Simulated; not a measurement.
# The substitutional impurity I_S in CdS (P6_3mc) at charge −1, part 2 of 2

How does the lattice of CdS (P6_3mc) respond to I_S at charge −1, and which states lie at the filling edge? The model is a cell of 72 host atoms with 1 S taken out and 1 I put in.

Plane-wave PAW DFT, r2SCAN; relaxation and single points of a defect supercell at fixed charge in a uniform background.

So far: Set-up; Relaxation, r2SCAN.

## (3) Single point

Level of this step: plane-wave PAW DFT, r2SCAN; single point of a charged defect supercell on the structure relaxed with r2SCAN; PAW set soft_1.

Defect states can disperse in a cell of this size, so the energy is taken again at a 2×2×2 shifted mesh, on the relaxed structure. This run also reports how far each state near the gap is spread, and the spin density at the nuclei.

The sampling is now a 2×2×2 shifted mesh.

qm1_M2.point/input.yaml

```yaml
crystal:
  checkpoint: "../qm1_M2.relax.run"
  host: checkpoint
total_charge: -1
basis:
  ecutwfc: 500
  xc_grid: 2
hamiltonian:
  xc: r2scan
  pseudopotentials: { kind: paw, paw: { folder: soft_1 } }
kpoints:
  mp_grid: { grid: [2, 2, 2], shift: [0.5, 0.5, 0.5] }
magnetization:
  spin_polarized: true
  initial_magnetization: 2
  spin_locking: { lock_magnetization: hard }
scf:
  occupations: { method: fermi_dirac, width: 0.01 }
  max_iter: 60
output:
  forces: true
  eigenvalues: true
  charged_corrections:
    epsilon: [6.29, 6.29, 6.38]
    static_epsilon: [9.82, 9.82, 10.49]
    defect_position: [0.555556, 0.444444, 0.438447]
  eigenstates: { localisation: true }
  populations: true
  efg: {}
checkpoint:
  read: "../qm1_M2.relax.run"
  write: "../qm1_M2.point.run"
  compress: false
  write_wavefunctions: false
  write_every: 100000
```

On the command line:

```
> dft run input.yaml --threads 32 --pin off --max-ram 56524MiB --backend cuda --events-out ev --progress --plain --runs-dir out --max-vram 78GiB
```

Numbers of over 12 decimals in the logs are rounded to 6 here.

Log:

```text
[...]
crystal.checkpoint: the structure is that of <dir>, a `relax` run, at its step 13: its result, under r2scan at a charge of -1 e; 72 atoms read, 0 with a starting moment; crystal.structure_sha256 for this input is
Cd, I: output.efg is read without spin–orbit coupling, which moves field gradients at and beside such atoms by some per cent and up to a factor of two; PAW files take it under magnetization.noncollinear and magnetization.spin_orbit
[...]
Crystal: 72 atoms, lattice volume = 1829.073 Å³
Basis set: ecut = 500 eV, 46549 PW (Γ), exchange–correlation on 192×192×200 points (8 copies of the dense FFT grid, shifted against one another)
Bands: 570, of which v1, the nominal top of the filled ones, is band 474 counted from 1 (473 counted from 0)
Symmetry: 1 space group operations
[...]
k-points: 4 of 8 (time reversal used)
[...]
Stability of the state it starts from, as read at its close in the collinear treatment: not read, because the mixer in use, unlike msr1, does not test its closes by its own steps (another_mixer); its run was given moments
Starting moments: Σ|m| = 2 μB on 72 of 72 sites; this step starts from the density that it was given
[...]
SCF 1 converged in 11 iterations: F = -336935.258355 eV  dr2 = 1.06e-8
[...]
SCF converged after 11 iterations
[...]
--- Löwdin populations: 72 sites ---
  site symbol       q [e]    m [muB]
     0     Cd     18.7120     0.0182
     1     Cd     18.7167     0.0178
     2      S      7.1272     0.0856
  [... 7 atoms left out ...]
    10      S      7.1210     0.0141
  [... 18 atoms left out ...]
    29     Cd     19.0233     0.3243
  [... 2 atoms left out ...]
    32     Cd     18.7471     0.0241
  [... 1 atom left out ...]
    34      I     17.5501     0.0102
    35      S      7.1206     0.0126
  [... 1 atom left out ...]
    37     Cd     18.7400     0.0170
  [... 20 atoms left out ...]
    58      S      7.1196     0.0142
    59      S      7.1200     0.0132
  [... 1 atom left out ...]
    61     Cd     18.7462     0.0230
  [... 10 atoms left out ...]
  spilling = 0.007208 (of n_electrons = 948.000000)
```

It took 17 s on 1 × NVIDIA GB200 with 32 threads of Arm Neoverse V2, shared host; peak memory 6 GiB.

Under r2SCAN at a 2×2×2 shifted mesh the largest force component on this structure is 0.06 eV/Å.

States next to the filling edge at the first k-point, on the run's own zero (eigenstates.tsv). The participation number counts the atoms that a state is spread over, of 72; bands count from 0.

```tsv
spin	band	energy (eV)	occupation	participation	largest share on	share
down	467	6.017	1.00	42.6	S47	0.04
down	468	6.026	1.00	45.3	S3	0.04
down	469	6.051	1.00	43.6	S16	0.04
down	470	6.070	1.00	36.4	S27	0.08
down	471	6.206	1.00	47.4	S32	0.04
down	472	6.250	1.00	44.3	S27	0.06
down	473	9.087	0.00	59.5	Cd30	0.06
down	474	9.528	0.00	26.9	Cd30	0.15
down	475	9.733	0.00	58.5	Cd38	0.03
down	476	9.925	0.00	57.8	Cd33	0.04
down	477	10.094	0.00	55.9	Cd30	0.05
up	469	6.029	1.00	42.7	S16	0.04
up	470	6.043	1.00	38.7	S27	0.07
up	471	6.183	1.00	48.1	S7	0.03
up	472	6.224	1.00	47.4	S27	0.05
up	473	8.752	1.00	12.0	Cd30	0.25
up	474	9.253	1.00	56.1	Cd30	0.06
up	475	9.695	0.00	58.8	Cd38	0.03
up	476	9.839	0.00	55.7	Cd33	0.04
up	477	10.011	0.00	60.4	Cd58	0.03
up	478	10.223	0.00	48.1	Cd33	0.07
up	479	10.249	0.00	53.2	Cd62	0.07
```

Under r2SCAN at the first k-point of a 2×2×2 shifted mesh, the highest filled state is spin up, spread over 56 of 72 atoms, and the lowest empty one, 0.17 eV below it, is spin down, spread over 60 of 72 atoms.

Löwdin populations of the atoms near the centre, and their excess over far atoms of the same element, which can also hold differences between inequivalent host sites (the log counts sites from 0):

```tsv
atom	distance from the centre (Å)	electrons	excess
I35	0.25	17.550	-
Cd62	2.82	18.746	0.024
Cd38	2.82	18.740	0.018
Cd33	2.89	18.747	0.025
Cd30	3.74	19.023	0.301
S36	4.17	7.121	-0.003
S60	4.19	7.120	-0.004
S59	4.19	7.120	-0.004
```

The largest moments in the atoms' spheres: Cd30 0.11, S3 0.07, S27 0.07, S32 0.05, S19 0.04, S48 0.03 μB.

Isotropic hyperfine couplings from the contact spin densities (Fermi contact term with core polarisation, no dipolar part), the largest:

```tsv
atom	isotope	distance from the centre (Å)	contact spin density (e/Å³)	A (MHz)
Cd30	111Cd	3.74	30.8	-2173.9
Cd37	111Cd	4.26	4.50	-317.2
Cd57	111Cd	4.92	2.42	-170.8
Cd69	111Cd	5.97	2.41	-170.1
Cd65	111Cd	4.91	2.36	-166.2
Cd33	111Cd	2.89	2.14	-151.2
Cd41	111Cd	4.90	2.10	-148.1
Cd58	111Cd	6.43	2.09	-147.4
Cd9	111Cd	4.90	2.06	-145.2
Cd62	111Cd	2.82	2.03	-143.3
```

From the caveats of place-levels on the r2SCAN run of this state at a 2×2×2 shifted mesh, each cut to its opening words:

- charge −1 (2 μB): it parts from the run at its places by a charge that spreads by about 3.5 Å along one vector (1.9 Å or more is wide), by its potential at epsilon [6.29, 6.29, [...]
- charge −1 (2 μB): its displacements don't fall off away from the defect: farther atoms stand 0.027 Å off the host's places
- charge −1 (2 μB): its moments are held at its close (magnetization.spin_locking), by a field of 0.313 eV a Bohr magneton, and its energy and levels are of the state that this [...]
- charge −1 (2 μB): flagged: stability check not made

## (4) Results

```json
{"charge": "−1", "total moment": "2.00 μB, locked in the input", "energy over the lowest state of this charge, uncorrected": "0.65 eV", "energy gained in the first finished relaxation of this state as set up": "2.76 eV, from the randomly displaced start", "largest displacement from the ideal sites": "1.19 Å", "neighbours of I35": "Cd 2.92, Cd 2.93, Cd 2.96, Cd 3.49, S 3.99, S 4.02, S 4.06 Å", "move of I35 off its site": "0.25 Å", "highest filled state at the first k-point": "spin up, spread over 56 of 72 atoms", "lowest empty state at the first k-point": "0.17 eV below it, spin down, spread over 60 of 72 atoms"}
```

What this shows: At charge −1 the cell relaxes by 2.76 eV from its start (a figure that depends in part on that start) in its first finished relaxation; after the last one (r2SCAN) atoms stand up to 1.19 Å from the ideal sites; at the first k-point the highest filled state is spread over 56 of 72 atoms and the lowest empty one lies 0.17 eV below it. place-levels (r2SCAN) holds charge −1 at 0 μB (lowest) and 2 μB (0.68 eV over the lowest), and puts (0/−1) at 1.64 eV (with band filling) above the valence top, with a gap of 1.63 eV. Another run of this charge, with another spin or start, lies 0.65 eV lower under r2SCAN at a 2×2×2 shifted mesh, so this is not the ground state. The energy fell by 2.764 eV from the randomly displaced start; against the sites as typed, Cd30 ends farthest off, by 1.19 Å, once the mean shift is taken out. Under r2SCAN the spin or a carrier reads as spread out; as far as it is, those hyperfine couplings shrink as the cell grows and aren't those of a centre alone. Keep in mind: r2SCAN makes the gap too small and tends to spread out bound carriers; spin–orbit coupling, which can matter with heavy atoms, is left out.

[Logs are printed without paths, hosts, clocks, repeated set-up lines and the standing remarks that a program may print on its own settings, such as how far it seeks lower states.]

[Hosts, paths, dates, database ids (printed as entryN), source tags and the programs' standing remarks are cut or masked in the printed files.]

[A defect's name tells the site on which it was built; relaxed atoms can leave that site.]

[For some hosts the program warned that the k-mesh of the response run may be too coarse for force constants and the static dielectric constant; such warnings are not shown here.]
